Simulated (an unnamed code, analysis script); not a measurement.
# LiCoI3: energy against the total moment, part 2 of 2

Wanted: E(M), the field that holds each moment, and the spin susceptibility of LiCoI3.

unnamed code; PBEsol with U = 3.5 eV on Co d (ortho-atomic projectors), PAW set soft_1 (files made for PBE).

So far. Step 7 (Total moment fixed at 0.273 μB): The energy is 11.7 meV from the state without spin, and the largest site carries 0.0983 μB.

**8. Total moment fixed at 0.955 μB**

Level of this step: unnamed-code DFT, collinear, total moment fixed by two Fermi levels; PBEsol+U, PAW set soft_1; PAW set soft_1 (unnamed code).

input.yaml reads:

```yaml
crystal:
  lattice:
    - [4.137895, 0.0, 0.0]
    - [0.0, 4.137895, 0.0]
    - [0.0, 0.0, 4.650407]
  atoms:
    - { symbol: Li, position: [0.5, 0.5, 0.5] }
    - { symbol: Co, position: [0.0, 0.0, 0.0], spin: 0.955 }
    - { symbol: I, position: [0.0, 0.0, 0.5] }
    - { symbol: I, position: [0.0, 0.5, 0.0] }
    - { symbol: I, position: [0.5, 0.0, 0.0] }
magnetization:
  spin_polarized: true
  initial_magnetization: 0.955
  spin_locking: { lock_magnetization: hard }
kpoints:
  mp_grid: { grid: [9, 9, 8] }
hamiltonian:
  xc: pbesol
  hubbard:
    projectors: ortho-atomic
    sites: [{ species: Co, l: d, u_eff: 3.5 }]
  pseudopotentials: { kind: paw, paw: { folder: soft_1 }, xc_functional: pbe }
scf:
  occupations: { method: fermi_dirac, width: 0.1 }
  max_iter: 120
  convergence: { dr2_threshold: 1.0e-08 }
basis:
  ecutwfc: 420.0
```

Launch:

```bash
dft run input.yaml --threads 1 --pin off --max-ram 2560MiB --backend cpu --events-out ev --progress --plain --runs-dir out
```

Numbers of over 12 decimals in the logs are rounded to 6 here.

The program printed:

```text
[...]
Crystal: 5 atoms, lattice volume = 79.625 Å³
Basis set: ecut = 420 eV, 1543 PW (Γ)
Bands: 44, of which v1, the nominal top of the filled ones, is band 36 counted from 1 (35 counted from 0)
Symmetry: 16 space group operations
[...]
k-points: 75 of 648
[...]
Starting moments: Σ|m| = 0.955 μB on 1 of 5 sites
[...]
Per-site moments (μB) at R_I (Å): [(0.057652, 1.206948), (0.351621, 0.853441), (0.050813, 0.959146), (0.046691, 0.853441), (0.046691, 0.853441)]
Free energy (F): -27580.506336 eV
[...]
Internal energy: -27580.433726 eV  (E = F + TS)
E sigma→0 (E₀):  -27580.470031 eV
Entropy (-TS):   -0.072610 eV (-14.522 meV/atom)
Fermi energy:    17.568822 (↑ 17.851960, ↓ 17.285684) eV
[...]
Occupation matrices written to <dir>
[key lines of the parts left out:]
SCF converged after 14 iterations
Magnetization: 0.9550 μB (35.9775 up, 35.0225 down)
```

Wall time 39 s (1 thread of Arm Neoverse V2, shared host); peak memory 0.66 GiB.

The energy is 138 meV from the state without spin, and the largest site carries 0.352 μB.

**9. Total moment fixed at 1.5 μB**

input.yaml, as its differences from that of step 8:

```diff
@@ -7,3 +7,3 @@
     - { symbol: Li, position: [0.5, 0.5, 0.5] }
-    - { symbol: Co, position: [0.0, 0.0, 0.0], spin: 0.955 }
+    - { symbol: Co, position: [0.0, 0.0, 0.0], spin: 1.5 }
     - { symbol: I, position: [0.0, 0.0, 0.5] }
@@ -13,3 +13,3 @@
   spin_polarized: true
-  initial_magnetization: 0.955
+  initial_magnetization: 1.5
   spin_locking: { lock_magnetization: hard }
```

The program printed:

```text
[...]
Crystal: 5 atoms, lattice volume = 79.625 Å³
Basis set: ecut = 420 eV, 1543 PW (Γ)
Bands: 44, of which v1, the nominal top of the filled ones, is band 36 counted from 1 (35 counted from 0)
Symmetry: 16 space group operations
[...]
k-points: 75 of 648
[...]
Starting moments: Σ|m| = 1.5 μB on 1 of 5 sites
[...]
Per-site moments (μB) at R_I (Å): [(0.088785, 1.206948), (0.527959, 0.853441), (0.088785, 0.959146), (0.076516, 0.853441), (0.076516, 0.853441)]
Free energy (F): -27580.303109 eV
[...]
Internal energy: -27580.232654 eV  (E = F + TS)
E sigma→0 (E₀):  -27580.267881 eV
Entropy (-TS):   -0.070455 eV (-14.091 meV/atom)
Fermi energy:    17.602822 (↑ 18.062219, ↓ 17.143425) eV
[...]
Occupation matrices written to <dir>
[key lines of the parts left out:]
SCF converged after 14 iterations
Magnetization: 1.5000 μB (36.2500 up, 34.7500 down)
```

Elapsed: 6.5 min, on 1 thread; peak memory 1.8 GiB.

The energy is 341 meV from the state without spin, and the largest site carries 0.528 μB.

7 more runs differ from these in the same keys alone and are tabled below.

**10. No field, tight threshold**

A field gives a second route to the same curve. A thousand tesla shift each spin by 58 meV, and the threshold is tightened so that small induced moments are resolved.

input.yaml, the sections that differ from step 9:

```yaml
crystal:
  lattice:
    - [4.137895, 0.0, 0.0]
    - [0.0, 4.137895, 0.0]
    - [0.0, 0.0, 4.650407]
  atoms:
    - { symbol: Li, position: [0.5, 0.5, 0.5] }
    - { symbol: Co, position: [0.0, 0.0, 0.0], spin: 0.3 }
    - { symbol: I, position: [0.0, 0.0, 0.5] }
    - { symbol: I, position: [0.0, 0.5, 0.0] }
    - { symbol: I, position: [0.5, 0.0, 0.0] }
magnetization:
  spin_polarized: true
scf:
  occupations: { method: fermi_dirac, width: 0.1 }
  max_iter: 120
  convergence: { dr2_threshold: 1.0e-10 }
# kpoints, hamiltonian, basis: as in step 9
```

The program printed:

```text
[...]
Crystal: 5 atoms, lattice volume = 79.625 Å³
Basis set: ecut = 420 eV, 1543 PW (Γ)
Bands: 43, of which v1, the nominal top of the filled ones, is band 36 counted from 1 (35 counted from 0)
Symmetry: 16 space group operations
[...]
k-points: 75 of 648
[...]
Starting moments: Σ|m| = 0.3 μB on 1 of 5 sites
[...]
Per-site moments (μB) at R_I (Å): [(-5.5560627866612366e-8, 1.206948), (2.2261517000857983e-7, 0.853441), (8.41096007331241e-9, 0.959146), (9.407318350473257e-9, 0.853441), (9.407318491262715e-9, 0.853441)]
Free energy (F): -27580.644271 eV
[...]
Internal energy: -27580.575743 eV  (E = F + TS)
E sigma→0 (E₀):  -27580.610007 eV
Entropy (-TS):   -0.068528 eV (-13.706 meV/atom)
Fermi energy:    17.556751 eV
[...]
Occupation matrices written to <dir>
[key lines of the parts left out:]
SCF converged after 18 iterations
Magnetization: 0.0000 μB (35.5000 up, 35.5000 down)
```

Elapsed: 52 s, on 1 thread; peak memory 0.66 GiB.

The net moment is 0 μB a cell.

**11. Field of 1000 T**

input.yaml, as its differences from that of step 10:

```diff
@@ -13,2 +13,3 @@
   spin_polarized: true
+  magnetic_field: 1000.0
 kpoints:
```

The program printed:

```text
[...]
Crystal: 5 atoms, lattice volume = 79.625 Å³
Basis set: ecut = 420 eV, 1543 PW (Γ)
Bands: 43, of which v1, the nominal top of the filled ones, is band 36 counted from 1 (35 counted from 0)
Symmetry: 16 space group operations
[...]
k-points: 75 of 648
[...]
Starting moments: Σ|m| = 0.3 μB on 1 of 5 sites
[...]
Per-site moments (μB) at R_I (Å): [(0.011518, 1.206948), (0.067020, 0.853441), (0.00854225, 0.959146), (0.00896078, 0.853441), (0.00896078, 0.853441)]
Free energy (F): -27580.649614 eV
[...]
Internal energy: -27580.580593 eV  (E = F + TS)
E sigma→0 (E₀):  -27580.615104 eV
Entropy (-TS):   -0.069020 eV (-13.804 meV/atom)
Fermi energy:    17.553542 eV
[...]
Occupation matrices written to <dir>
[key lines of the parts left out:]
SCF converged after 18 iterations
Magnetization: 0.1839 μB (35.5919 up, 35.4081 down)
```

The job ended after 47 s (1 thread; peak memory 0.65 GiB).

The net moment is 0.184 μB a cell.

The other 3 runs of this kind were made alike; their results stand in the table below.

**12. E(M) and M(B)**

Energy less the state without spin against total moment:

| total moment (μB/cell) | energy less the state without spin (meV/cell) |
| --- | --- |
| 0.000 | 0 |
| 0.136 | 2.89 |
| 0.273 | 11.7 |
| 0.409 | 26.3 |
| 0.545 | 46.4 |
| 0.682 | 71.9 |
| 0.818 | 102 |
| 0.955 | 138 |
| 1.091 | 180 |
| 1.227 | 227 |
| 1.364 | 282 |
| 1.500 | 341 |

The field that holds a moment is half the difference of the two Fermi levels over μB.

Table of field that holds the moment by total moment:

| total moment (μB/cell) | field that holds the moment (T) |
| --- | --- |
| 0.136 | 737 |
| 0.273 | 1489 |
| 0.409 | 2214 |
| 0.545 | 2887 |
| 0.682 | 3521 |
| 0.818 | 4165 |
| 0.955 | 4891 |
| 1.091 | 5686 |
| 1.227 | 6465 |
| 1.364 | 7200 |
| 1.500 | 7937 |

Site moments:

| total (μB) | Li no. 1 (μB) | Co no. 2 (μB) | I no. 3 (μB) | I no. 4 (μB) | I no. 5 (μB) |
| --- | --- | --- | --- | --- | --- |
| 0.136 | 0.0085 | 0.0499 | 0.0063 | 0.0066 | 0.0066 |
| 0.273 | 0.0172 | 0.0983 | 0.0129 | 0.0134 | 0.0134 |
| 0.409 | 0.0258 | 0.1458 | 0.02 | 0.0203 | 0.0203 |
| 0.545 | 0.034 | 0.1953 | 0.0273 | 0.0271 | 0.0271 |
| 0.682 | 0.0418 | 0.248 | 0.0348 | 0.0338 | 0.0338 |
| 0.818 | 0.0495 | 0.3008 | 0.0424 | 0.0402 | 0.0402 |
| 0.955 | 0.0577 | 0.3516 | 0.0508 | 0.0467 | 0.0467 |
| 1.091 | 0.066 | 0.3984 | 0.06 | 0.0533 | 0.0533 |
| 1.227 | 0.074 | 0.4431 | 0.0696 | 0.0605 | 0.0605 |
| 1.364 | 0.0815 | 0.4869 | 0.0794 | 0.0682 | 0.0682 |
| 1.5 | 0.0888 | 0.528 | 0.0888 | 0.0765 | 0.0765 |

Total moment against field:

| field (T) | total moment (μB/cell) |
| --- | --- |
| 0 | 0 |
| 100 | 0.0186 |
| 200 | 0.0371 |
| 500 | 0.0925 |
| 1000 | 0.184 |

A Landau fit E = a2 M² + a4 M⁴ + a6 M⁶ (meV, μB) and the Stoner form E ≈ M² (1/2N − I/4), with the slope taken at the first fixed moment:

This step gave:

```yaml
density_of_states_at_the_fermi_level_no_spin: 2.045 states/eV/cell, both spins, broadened by the smearing
landau_coefficients_a2_a4_a6: 156.4, -6.868, 2.137 meV/μB², meV/μB^4, meV/μB^6
r_m_s_miss_of_the_landau_fit: 0.3840 meV
stoner_parameter_i: 0.3502 eV, of the cell
i_n_2: 0.3581 I N / 2 from the slope at the first moment; over 1: unstable to a moment
```

**13. Results**

```json
{
  "state of the free run": "non-magnetic",
  "net moment of the free run": "0 μB",
  "energy of the free run from the state without spin": "0 meV a cell",
  "lowest of the fixed moments tried": "M = 0 μB, 0 meV",
  "dM/dB between 0 and 100 T": "0.186 μB a cell per 1000 T"
}
```

From parallel starts in this cell no moment survives, so no ferromagnetic state is found at this level (opposed orders were not tried); a cell moment of 0.5 μB costs 40 meV. E(M) is lowest at M = 0 and costs 341 meV at 1.5 μB. I·N/2 = 0.36 is under 1; exchange enhances the spin susceptibility by about 1/(1 − I·N/2) = 1.6. The two routes can be compared: 1000 T induce 0.184 μB, and the fixed-moment runs need about 999 T for that moment, by interpolation. The field acts on spins alone. The 16 fixed-moment and field runs took 30 min of wall time, added up. Energies are free energies at a smearing of 0.1 eV, and with partly filled levels differences shift, at times strongly, as the smearing goes to zero.

[Logs and program files are shortened in this print: banners, set-up blocks, solver, clock and traceback lines can be left out without a mark of their own.]

[Logs are printed without paths, hosts, clocks, repeated set-up lines and the standing remarks that a program may print on its own settings, such as how far it seeks lower states.]

[Hosts, paths, dates, database ids (printed as entryN), source tags and the programs' standing remarks are cut or masked in the printed files.]
